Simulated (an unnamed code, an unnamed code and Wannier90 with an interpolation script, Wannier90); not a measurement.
# G0W0 band structure of AlAs (F-43m), part 2 of 3

G0W0 gives levels on a mesh alone; what do the bands of AlAs (F-43m) look like between the points?

unnamed code; LDA, Wannier functions and G0W0, plane waves, PAW. Known limits of the many-body steps: not at the basis limit; no spin-orbit coupling.

So far. Step 2 (LDA bands): The gap is indirect, with the least direct gap 0.50 eV higher.

**4. Wannier functions by Wannier90 (Al:3s Al:3p As:4p) on 16×16×16**

Localised functions give a small Hamiltonian that interpolates between mesh points at no cost.

This step: maximally localised Wannier functions from the overlaps of LDA states (plane waves, PAW).

The input, w.win:

```
num_iter = 1200
conv_tol = 1.0e-8
conv_window = 5
dis_num_iter = 4000
dis_conv_tol = 1.0e-8
dis_mix_ratio = 0.7
write_hr = true
use_ws_distance = false
num_print_cycles = 50
! dft wannier90 interface
! projections by site (counted from 0) and shell: 0 3S, 0 3P, 1 4P
! states of the run's bands (counted from 1): 1-19
num_bands = 19
num_wann  = 7
dis_win_min = 0.39
dis_win_max = 17.61
dis_froz_min = 0.39
dis_froz_max = 10.37
guiding_centres = true

begin unit_cell_cart
Ang
                      0.0                   2.8304                   2.8304
                   2.8304                      0.0                   2.8304
                   2.8304                   2.8304                      0.0
end unit_cell_cart

begin atoms_frac
Al                       0.0                      0.0                      0.0
As                      0.75                     0.75                     0.75
end atoms_frac

mp_grid = 16 16 16

[... the mesh's points ...]
```

On the command line:

```sh
$ OMP_NUM_THREADS=1 mpirun -n 8 wannier90.x w > wannier90.x.log
```

The program printed:

```text
TEM
                                    ------

                              Lattice Vectors (Ang)
                    a_1     0.000000   2.830400   2.830400
                    a_2     2.830400   0.000000   2.830400
                    a_3     2.830400   2.830400   0.000000

                   Unit Cell Volume:      45.34960  (Ang^3)

                        Reciprocal-Space Vectors (Ang^-1)
                    b_1    -1.109947   1.109947   1.109947
                    b_2     1.109947  -1.109947   1.109947
                    b_3     1.109947   1.109947  -1.109947

 *----------------------------------------------------------------------------*
 |   Site       Fractional Coordinate          Cartesian Coordinate (Ang)     |
 +----------------------------------------------------------------------------+
 | al   1   0.00000   0.00000   0.00000   |    0.00000   0.00000   0.00000    |
 | as   1   0.75000   0.75000   0.75000   |    4.24560   4.24560   4.24560    |
 *----------------------------------------------------------------------------*
                                ------------
                                K-POINT GRID
                                ------------

             Grid size = 16 x 16 x 16      Total points = 4096

 *---------------------------------- MAIN ------------------------------------*
 |  Number of Wannier Functions               :                 7             |
 |  Number of Objective Wannier Functions     :                 7             |
 |  Number of input Bloch states              :                19             |
 |  Output verbosity (1=low, 5=high)          :                 1             |
 |  Timing Level (1=low, 5=high)              :                 1             |
 |  Optimisation (0=memory, 3=speed)          :                 3             |
 |  Length Unit                               :               Ang             |
 |  Post-processing setup (write *.nnkp)      :                 F             |
 |  Using Gamma-only branch of algorithms     :                 F             |
 *----------------------------------------------------------------------------*
 *------------------------------- WANNIERISE ---------------------------------*
 |  Total number of iterations                :              1200             |
 |  Number of CG steps before reset           :                 5             |
 |  Trial step length for line search         :             2.000             |
 |  Convergence tolerence                     :         0.100E-07             |
 |  Convergence window                        :                 5             |
 |  Iterations between writing output         :                50             |
 |  Iterations between backing up to disk     :               100             |
 |  Write r^2_nm to file                      :                 F             |
 |  Write xyz WF centres to file              :                 F             |
 |  Write on-site energies <0n|H|0n> to file  :                 F             |
 |  Use guiding centre to control phases      :                 T             |
 |  Use phases for initial projections        :                 F             |
 |  Iterations before starting guiding centres:                 0             |
 |  Iterations between using guiding centres  :                 1             |
 *----------------------------------------------------------------------------*
 *------------------------------- DISENTANGLE --------------------------------*
 |  Using band disentanglement                :                 T             |
 |  Total number of iterations                :              4000             |
 |  Mixing ratio                              :             0.700             |
 |  Convergence tolerence                     :         1.000E-08             |
 |  Convergence window                        :                 3             |
 *----------------------------------------------------------------------------*
 *-------------------------------- PLOTTING ----------------------------------*
 |  Plotting Hamiltonian in WF basis          :                 T             |
 *----------------------------------------------------------------------------*

 *---------------------------------- K-MESH ----------------------------------*
 +----------------------------------------------------------------------------+
 |                    Distance to Nearest-Neighbour Shells                    |
 |                    ------------------------------------                    |
 |          Shell             Distance (Ang^-1)          Multiplicity         |
 |          -----             -----------------          ------------         |
 |             1                   0.120155                      8            |
 |             2                   0.138743                      6            |
 |             3                   0.196213                     12            |
 |             4                   0.230080                     24            |
 |             5                   0.240310                      8            |
 |             6                   0.277487                      6            |
 |             7                   0.302384                     24            |
 |             8                   0.310239                     24            |
[...]
|                              ---------------                               |
 |                   Outer:    0.39000  to   17.61000  (eV)                   |
 |                   Inner:    0.39000  to   10.37000  (eV)                   |
 +----------------------------------------------------------------------------+
   Number of target bands to extract:    7

                   Unitarised projection of Wannier functions
                   ------------------------------------------
   A_mn = <psi_m|g_n> --> S = A.A^+ --> U = S^-1/2.A
   In dis_project... done
   Using an inner window (linner = T)
   In dis_proj_froz... done

                   Extraction of optimally-connected subspace
                   ------------------------------------------
 +---------------------------------------------------------------------+<-- DIS
 |  Iter     Omega_I(i-1)      Omega_I(i)      Delta (frac.)           |<-- DIS
 +---------------------------------------------------------------------+<-- DIS
       1      30.13543064      26.43160263       1.401E-01              <-- DIS
       2      26.77078269      24.96527607       7.232E-02              <-- DIS
       3      25.21983154      24.06094679       4.816E-02              <-- DIS
      50      21.41534074      21.41520094       6.528E-06              <-- DIS
     100      21.40704899      21.40703875       4.784E-07              <-- DIS
     150      21.40642927      21.40643213      -1.338E-07              <-- DIS
     200      21.40638230      21.40638370      -6.541E-08              <-- DIS
     250      21.40637942      21.40637987      -2.082E-08              <-- DIS

             <<<      Delta < 1.000E-08  over  3 iterations     >>>
             <<< Disentanglement convergence criteria satisfied >>>

        Final Omega_I    21.40637960 (Ang^2)

 +----------------------------------------------------------------------------+

 Writing checkpoint file w.chk... done

 *------------------------------- WANNIERISE ---------------------------------*
 +--------------------------------------------------------------------+<-- CONV
 | Iter  Delta Spread     RMS Gradient      Spread (Ang^2)      Time  |<-- CONV
 +--------------------------------------------------------------------+<-- CONV

 ------------------------------------------------------------------------------
 Initial State
  WF centre and spread    1  (  0.000000, -0.000000, -0.000000 )     4.59298707
  WF centre and spread    2  ( -0.000000, -0.000000, -0.000000 )     4.69440594
  WF centre and spread    3  (  0.000000,  0.000000,  0.000000 )     4.69440594
  WF centre and spread    4  (  0.000000,  0.000000,  0.000000 )     4.69440594
  WF centre and spread    5  (  4.245600,  4.245600,  4.245600 )     3.34344256
  WF centre and spread    6  (  4.245600,  4.245600,  4.245600 )     3.34344256
  WF centre and spread    7  (  4.245600,  4.245600,  4.245600 )     3.34344256
  Sum of centres and spreads ( 12.736800, 12.736800, 12.736800 )    28.70653257

      0     0.287E+02     0.0000000000       28.7065325736       5.46  <-- CONV
        O_D=      0.2977605 O_OD=      7.0023924 O_TOT=     28.7065326 <-- SPRD
 ------------------------------------------------------------------------------
 Cycle:      1
  WF centre and spread    1  (  0.000000, -0.000000, -0.000000 )     4.49876768
  WF centre and spread    2  ( -0.000000, -0.000000, -0.000000 )     4.65497741
  WF centre and spread    3  (  0.000000,  0.000000,  0.000000 )     4.65497741
[...]
Sum of centres and spreads ( 12.736800, 12.736800, 12.736800 )    28.35868884

      1    -0.348E+00     0.2075656643       28.3586888433       5.50  <-- CONV
        O_D=      0.2725376 O_OD=      6.6797717 O_TOT=     28.3586888 <-- SPRD
 Delta: O_D= -0.2522298E-01 O_OD= -0.3226208E+00 O_TOT= -0.3478437E+00 <-- DLTA
 ------------------------------------------------------------------------------
 Cycle:     50
[...]
Sum of centres and spreads ( 12.736800, 12.736800, 12.736800 )    27.33353717

     50    -0.110E-04     0.0016482158       27.3335371675       7.40  <-- CONV
        O_D=      0.2726991 O_OD=      5.6544584 O_TOT=     27.3335372 <-- SPRD
 Delta: O_D= -0.4652406E-05 O_OD= -0.6337059E-05 O_TOT= -0.1098947E-04 <-- DLTA
 ------------------------------------------------------------------------------

             <<<     Delta < 1.000E-08  over  5 iterations     >>>
             <<< Wannierisation convergence criteria satisfied >>>

 Final State
[...]
WF centre and spread    3  ( -0.000000,  0.000000,  0.000000 )     4.60435170
  WF centre and spread    4  (  0.000000,  0.000000,  0.000000 )     4.60435170
  WF centre and spread    5  (  4.245600,  4.245600,  4.245600 )     3.18765334
  WF centre and spread    6  (  4.245600,  4.245600,  4.245600 )     3.18765334
  WF centre and spread    7  (  4.245600,  4.245600,  4.245600 )     3.18765334
  Sum of centres and spreads ( 12.736800, 12.736800, 12.736800 )    27.33347068

         Spreads (Ang^2)       Omega I      =    21.406379604
        ================       Omega D      =     0.272303864
                               Omega OD     =     5.654787211
    Final Spread (Ang^2)       Omega Total  =    27.333470679
 ------------------------------------------------------------------------------

 Writing checkpoint file w.chk... done

 *---------------------------------------------------------------------------*
 |                               PLOTTING                                    |
 *---------------------------------------------------------------------------*

 All done: wannier90 exiting
```

This step gave:

```yaml
gauge_invariant_spread: 21.41 Å²
diagonal_spread: 0.2723 Å²
off_diagonal_spread: 5.655 Å²
total_spread: 27.33 Å²
disentanglement_steps: 282
r_m_s_interpolation_error: 0.002348 eV
r_m_s_error_near_the_gap: 0.003034 eV
```

Near the gap the model misses directly solved bands by 3.0 meV r.m.s. and by 20 meV at most in the window tested. This tests the starting bands, not the corrections carried with them.

Wannier functions, by row:

| function | x (Å) | y (Å) | z (Å) | spread (Å²) | nearest atom | distance (Å) |
| --- | --- | --- | --- | --- | --- | --- |
| 1 | 0 | 0 | 0 | 3.957 | Al1 | 0 |
| 2 | 0 | 0 | 0 | 4.604 | Al1 | 0 |
| 3 | 0 | 0 | 0 | 4.604 | Al1 | 0 |
| 4 | 0 | 0 | 0 | 4.604 | Al1 | 0 |
| 5 | 4.246 | 4.246 | 4.246 | 3.188 | As2 | 0 |
| 6 | 4.246 | 4.246 | 4.246 | 3.188 | As2 | 0 |
| 7 | 4.246 | 4.246 | 4.246 | 3.188 | As2 | 0 |

Frozen up to 4.25 eV; above it the model need not follow the bands. The electronic bands at the labelled points (eV, zero at the valence-band top):

| point | band 7 | band 8 | band 9 | band 10 | band 11 | band 12 | band 13 |
| --- | --- | --- | --- | --- | --- | --- | --- |
| Γ | 0.00 | 0.00 | 0.00 | 1.85 | 4.27 | 4.27 | 4.27 |
| halfway | -3.25 | -1.34 | -1.34 | 2.52 | 3.68 | 6.79 | 6.79 |
| X | -5.44 | -2.17 | -2.17 | 1.35 | 2.21 | 10.19 | 10.19 |
| halfway | -5.36 | -2.72 | -2.07 | 1.71 | 2.95 | 9.44 | 9.45 |
| U | -5.18 | -3.42 | -1.80 | 2.15 | 5.09 | 8.14 | 8.20 |
| jump to K | -5.18 | -3.42 | -1.80 | 2.15 | 5.09 | 8.14 | 8.20 |
| halfway | -3.71 | -2.00 | -0.45 | 3.61 | 4.93 | 5.16 | 6.10 |
| Γ | 0.00 | 0.00 | 0.00 | 1.85 | 4.27 | 4.27 | 4.27 |
| halfway | -3.41 | -0.48 | -0.48 | 2.49 | 4.95 | 4.95 | 6.45 |
| L | -5.58 | -0.82 | -0.82 | 2.02 | 4.74 | 4.74 | 7.75 |
| halfway | -5.27 | -2.70 | -1.54 | 3.59 | 4.17 | 6.72 | 7.90 |
| W | -5.09 | -3.19 | -2.83 | 4.25 | 5.57 | 5.62 | 7.78 |
| halfway | -5.29 | -2.70 | -2.54 | 2.42 | 3.32 | 8.03 | 9.67 |
| X | -5.44 | -2.17 | -2.17 | 1.35 | 2.21 | 10.19 | 10.19 |

The same for Kohn-Sham, solved directly:

| point | band 7 | band 8 | band 9 | band 10 | band 11 | band 12 | band 13 |
| --- | --- | --- | --- | --- | --- | --- | --- |
| Γ | 0.00 | 0.00 | 0.00 | 1.85 | 4.27 | 4.27 | 4.27 |
| X | -5.44 | -2.17 | -2.17 | 1.35 | 2.21 | 10.19 | 10.19 |
| U | -5.18 | -3.42 | -1.80 | 2.15 | 4.90 | 8.11 | 8.20 |
| K | -5.18 | -3.42 | -1.80 | 2.15 | 4.90 | 8.11 | 8.20 |
| Γ | 0.00 | 0.00 | 0.00 | 1.85 | 4.27 | 4.27 | 4.27 |
| L | -5.58 | -0.82 | -0.82 | 2.02 | 4.65 | 4.65 | 7.60 |
| W | -5.09 | -3.19 | -2.83 | 4.25 | 5.57 | 5.62 | 5.99 |
| X | -5.44 | -2.17 | -2.17 | 1.35 | 2.21 | 10.19 | 10.19 |

The first set of electronic bands as a text plot (rows in eV, shown from -5.6 to 4.3 only):

```
    4.1 |++  ++                     ++++             ++ +++++
    3.7 |  ++  +        +      +++                    ++     +
    3.2 |   +   +            ++   ++                 +      +
    2.8 |  + ++  +     +    +       +     ++        +        ++
    2.4 | +    +  +++ +    +         +   +  ++     +           ++
    2.0 |+      ++   +  +++           +++     +++++           +
    1.6 |         +++ ++                                       ++
    1.2 |            +
    0.8 |
    0.4 |
    0.0 |**                       *********
   -0.5 | **                    **  **  *  ***
   -0.9 |  ****              ***  **     *    ******
   -1.3 |      *            *    *  *              ***
   -1.7 |   *   **       ***              *         * **
   -2.1 |         *******       * **                 *  *      **
   -2.5 |    **                *           *          *  *   **
   -2.9 |              **    **  *                     *  ****
   -3.3 |      *         ** *               *           ****
   -3.7 |       *          *    *
   -4.1 |                      *             *
   -4.6 |        *           **               *
   -5.0 |         **       **                  *        ****
   -5.4 |           *******                     ********    *****
         Γ           X  U|K            Γ         L        W     X
```

[end of part 2 of 3]

[Paths, hosts, dates, memory and timing lines, banners, echoed tables and standing remarks are left out of the program output.]

[Logs are printed without paths, hosts, clocks, repeated set-up lines and the standing remarks that a program may print on its own settings, such as how far it seeks lower states.]

[Runs of the session that timed out or met a known fault of the program may be left out.]

[Hosts, paths, dates, database ids (printed as entryN), source tags and the programs' standing remarks are cut or masked in the printed files.]
